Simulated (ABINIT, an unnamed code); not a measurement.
# GaP (F-43m): elastic constants by linear response, part 3 of 4

Aim: elastic and dielectric response of GaP (F-43m).

ABINIT 10.8.3; DFT LDA, scalar-relativistic, plane waves, PseudoDojo norm-conserving pseudopotentials.

So far, gap on the k-mesh (eV): step 2 (a first look) 1.50; step 5 (empty bands) 1.39. Also mean static dielectric tensor (ions relaxed, fixed cell): step 7 (modes with the sum rule) 12.6. The relaxed cell has a = 5.388 Å (conventional setting).

## 8. Sum rules set otherwise (asr 0)

Without the rule the raw error of the acoustic modes shows.

Contents of anaddb.abi:

```
ddb_filepath "gamma_DDB"
output_file "anaddb.abo"
outdata_prefix "anaddb"
asr 0
chneut 0
enunit 2
eivec 1
nph1l 1
qph1l 0.0 0.0 0.0 1.0
dieflag 3
nph2l 3
qph2l 
    1.0 0.0 0.0 0.0
    0.0 0.0 1.0 0.0
    1.0 1.0 1.0 0.0
elaflag 3
instrflag 1
piezoflag 3
```

Contents of mrgddb.in:

```
gamma_DDB
merged
2
dfpt_gammao_DS2_DDB
gso_DDB
```

Run with:

```sh
mrgddb < mrgddb.in > mrgddb.log
OMP_NUM_THREADS=1 anaddb anaddb.abi > anaddb.log
```

anaddb.abo, the main output file:

```text
[banners, grids, parts of the stress and lines that vanish by symmetry left out]
-outvars_anaddb: echo values of input variables ----------------------

 Flags :
[...]
Dielectric Tensor and Effective Charges
[...]
Effective charge tensors after
[...]
Phonon wavevector (reduced coordinates) :  0.00000  0.00000  0.00000
 Phonon energies in Hartree :
[...]
Phonon energies in meV     :
-  1.045382E-01  1.045382E-01  1.045382E-01  4.526672E+01  4.526672E+01
-  4.526672E+01
 Phonon frequencies in cm-1    :
-  8.431575E-01  8.431576E-01  8.431577E-01  3.651007E+02  3.651007E+02
-  3.651007E+02
 Phonon frequencies in Thz     :
-  2.527723E-02  2.527723E-02  2.527723E-02  1.094545E+01  1.094545E+01
-  1.094545E+01
 Phonon energies in Kelvin  :
-  1.213116E+00  1.213116E+00  1.213116E+00  5.252985E+02  5.252985E+02
-  5.252985E+02
[...]
-  1  0.00000000E+00 -6.94329219E-07 -2.33405531E-03
-     0.00000000E+00  0.00000000E+00  0.00000000E+00
-  2  0.00000000E+00 -6.94334587E-07 -2.33407336E-03
-     0.00000000E+00  0.00000000E+00  0.00000000E+00
[...]
-  1  0.00000000E+00  2.33405531E-03 -6.94326141E-07
-     0.00000000E+00  0.00000000E+00  0.00000000E+00
-  2  0.00000000E+00  2.33407336E-03 -6.94331509E-07
-     0.00000000E+00  0.00000000E+00  0.00000000E+00
[...]
-  1  2.33405542E-03  0.00000000E+00  0.00000000E+00
-     0.00000000E+00  0.00000000E+00  0.00000000E+00
-  2  2.33407346E-03  0.00000000E+00  0.00000000E+00
-     0.00000000E+00  0.00000000E+00  0.00000000E+00
[...]
-  1  0.00000000E+00  1.64832541E-07 -1.55569145E-03
-     0.00000000E+00  0.00000000E+00  0.00000000E+00
-  2 -1.24238722E-07 -3.71040831E-07  3.50188770E-03
-     0.00000000E+00  0.00000000E+00  0.00000000E+00
[...]
-  1  0.00000000E+00 -1.55569145E-03 -1.64830816E-07
-     0.00000000E+00  0.00000000E+00  0.00000000E+00
-  2 -1.09427501E-07  3.50188770E-03  3.71036949E-07
-     0.00000000E+00  0.00000000E+00  0.00000000E+00
[...]
-  1  1.55569146E-03  0.00000000E+00  0.00000000E+00
-     0.00000000E+00  0.00000000E+00  0.00000000E+00
-  2 -3.50188772E-03 -1.09414337E-07 -1.24250316E-07
-     0.00000000E+00  0.00000000E+00  0.00000000E+00
[...]
-     1         -0.000000     0.000002     0.006110     0.006110
-     2         -0.000000    -0.006110     0.000002     0.006110
-     3         -0.006110     0.000000    -0.000000     0.006110
-     4          0.000096     0.000287    -2.708834     2.708834
-     5          0.000085    -2.708834    -0.000287     2.708834
-     6          2.708834     0.000085     0.000096     2.708834
[...]
-   1     Real    0.0000E+00  0.0000E+00  4.0678E-10  0.0000E+00 -1.6619E-14  1.2101E-13  4.0678E-10
[...]
-   2     Real    0.0000E+00  4.0678E-10  0.0000E+00  1.3133E-14  0.0000E+00 -1.2101E-13  4.0678E-10
[...]
-   3     Real    4.0678E-10  0.0000E+00  0.0000E+00 -1.3128E-14  1.6622E-14  0.0000E+00  4.0678E-10
[...]
-   4     Real    1.3561E-13  1.2096E-12  1.0774E-04  4.0501E-13 -3.8225E-09 -1.1416E-08  1.0774E-04
[...]
-   5     Real    1.0521E-13  1.0774E-04  1.2095E-12 -3.3668E-09 -3.5672E-13  1.1416E-08  1.0774E-04
[...]
-   6     Real    1.0774E-04  1.0518E-13  1.3564E-13  3.3664E-09  3.8228E-09  1.1944E-13  1.0774E-04
[...]
Phonon at Gamma, with non-analyticity in the
[...]
Phonon energies in Hartree :
[...]
Phonon energies in meV     :
-  1.045382E-01  1.045382E-01  1.098420E-01  4.526672E+01  4.526672E+01
-  4.901153E+01
 Phonon frequencies in cm-1    :
-  8.431575E-01  8.431576E-01  8.859358E-01  3.651007E+02  3.651007E+02
-  3.953046E+02
 Phonon frequencies in Thz     :
-  2.527723E-02  2.527723E-02  2.655969E-02  1.094545E+01  1.094545E+01
-  1.185093E+01
 Phonon energies in Kelvin  :
-  1.213116E+00  1.213116E+00  1.274664E+00  5.252985E+02  5.252985E+02
-  5.687551E+02
[...]
-  1  0.00000000E+00  6.94157206E-07  2.33405532E-03
-     0.00000000E+00  0.00000000E+00  0.00000000E+00
-  2  0.00000000E+00  6.94162572E-07  2.33407336E-03
-     0.00000000E+00  0.00000000E+00  0.00000000E+00
[...]
Phonon at Gamma, with non-analyticity in the
[...]
Phonon energies in Hartree :
[...]
Phonon energies in meV     :
-  1.045382E-01  1.045382E-01  1.098420E-01  4.526672E+01  4.526672E+01
-  4.901153E+01
 Phonon frequencies in cm-1    :
-  8.431576E-01  8.431577E-01  8.859356E-01  3.651007E+02  3.651007E+02
-  3.953046E+02
 Phonon frequencies in Thz     :
-  2.527723E-02  2.527723E-02  2.655968E-02  1.094545E+01  1.094545E+01
-  1.185093E+01
 Phonon energies in Kelvin  :
-  1.213116E+00  1.213116E+00  1.274664E+00  5.252985E+02  5.252985E+02
-  5.687551E+02
[...]
Phonon at Gamma, with non-analyticity in the
[...]
Phonon energies in Hartree :
[...]
Phonon energies in meV     :
-  1.045382E-01  1.045382E-01  1.098420E-01  4.526672E+01  4.526672E+01
-  4.901153E+01
 Phonon frequencies in cm-1    :
-  8.431575E-01  8.431577E-01  8.859357E-01  3.651007E+02  3.651007E+02
-  3.953046E+02
 Phonon frequencies in Thz     :
-  2.527723E-02  2.527723E-02  2.655968E-02  1.094545E+01  1.094545E+01
-  1.185093E+01
 Phonon energies in Kelvin  :
-  1.213116E+00  1.213116E+00  1.274664E+00  5.252985E+02  5.252985E+02
-  5.687551E+02
[...]
-  1  1.89172440E-03 -1.14570147E-03 -7.46030584E-04
-     0.00000000E+00  0.00000000E+00  0.00000000E+00
-  2  1.89173903E-03 -1.14571032E-03 -7.46036350E-04
-     0.00000000E+00  0.00000000E+00  0.00000000E+00
[...]
-  1  1.34782772E-03  1.34782290E-03  1.34782130E-03
-     0.00000000E+00  0.00000000E+00  0.00000000E+00
-  2  1.34700424E-03  1.34699942E-03  1.34699782E-03
-     0.00000000E+00  0.00000000E+00  0.00000000E+00
[...]
-  1  2.30431208E-04  9.66571828E-04 -1.19700304E-03
-     0.00000000E+00  0.00000000E+00  0.00000000E+00
-  2 -5.18704539E-04 -2.17576950E-03  2.69447404E-03
-     0.00000000E+00  0.00000000E+00  0.00000000E+00
[...]
-  1  1.24914053E-03 -8.24129546E-04 -4.25010985E-04
-     0.00000000E+00  0.00000000E+00  0.00000000E+00
-  2 -2.81183641E-03  1.85512951E-03  9.56706899E-04
-     0.00000000E+00  0.00000000E+00  0.00000000E+00
[...]
Direction                     Dielectric constant
[...]
Increase cutoff energy or k-points sampling.
[...]
increase cutoff energy or k-points sampling.
[...]
Elastic Tensor (clamped ion) (unit:10^2GP):
[...]
Elastic Tensor (relaxed ion) (unit:10^2GP):
[...]
Calculation of the tensor related to piezoelectric effetc
[...]
Proper piezoelectric constants (clamped ion) (unit:c/m^2)
[...]
Increase cutoff energy or k-points sampling.
[...]
Proper piezoelectric constants (relaxed ion) (unit:c/m^2)
[...]
0.00000000      0.12676005      0.00000000
     -0.00000000      0.00000000      0.12676012
-
```

This step gave:

| Item | Value |
| --- | --- |
| mean static dielectric constant | 12.62 |

Zone-centre frequencies as printed; negative means imaginary. Modes:

```csv
mode,frequency (cm⁻¹)
1,0.84
2,0.84
3,0.84
4,365.1
5,365.1
6,365.1
```

(Part 3 of 4 ends here.)

[Host names and launcher messages were left out of these logs when they were recorded.]

[Logs are printed without paths, hosts, clocks, repeated set-up lines and the standing remarks that a program may print on its own settings, such as how far it seeks lower states.]

[Hosts, paths, dates, database ids (printed as entryN), source tags and the programs' standing remarks are cut or masked in the printed files.]
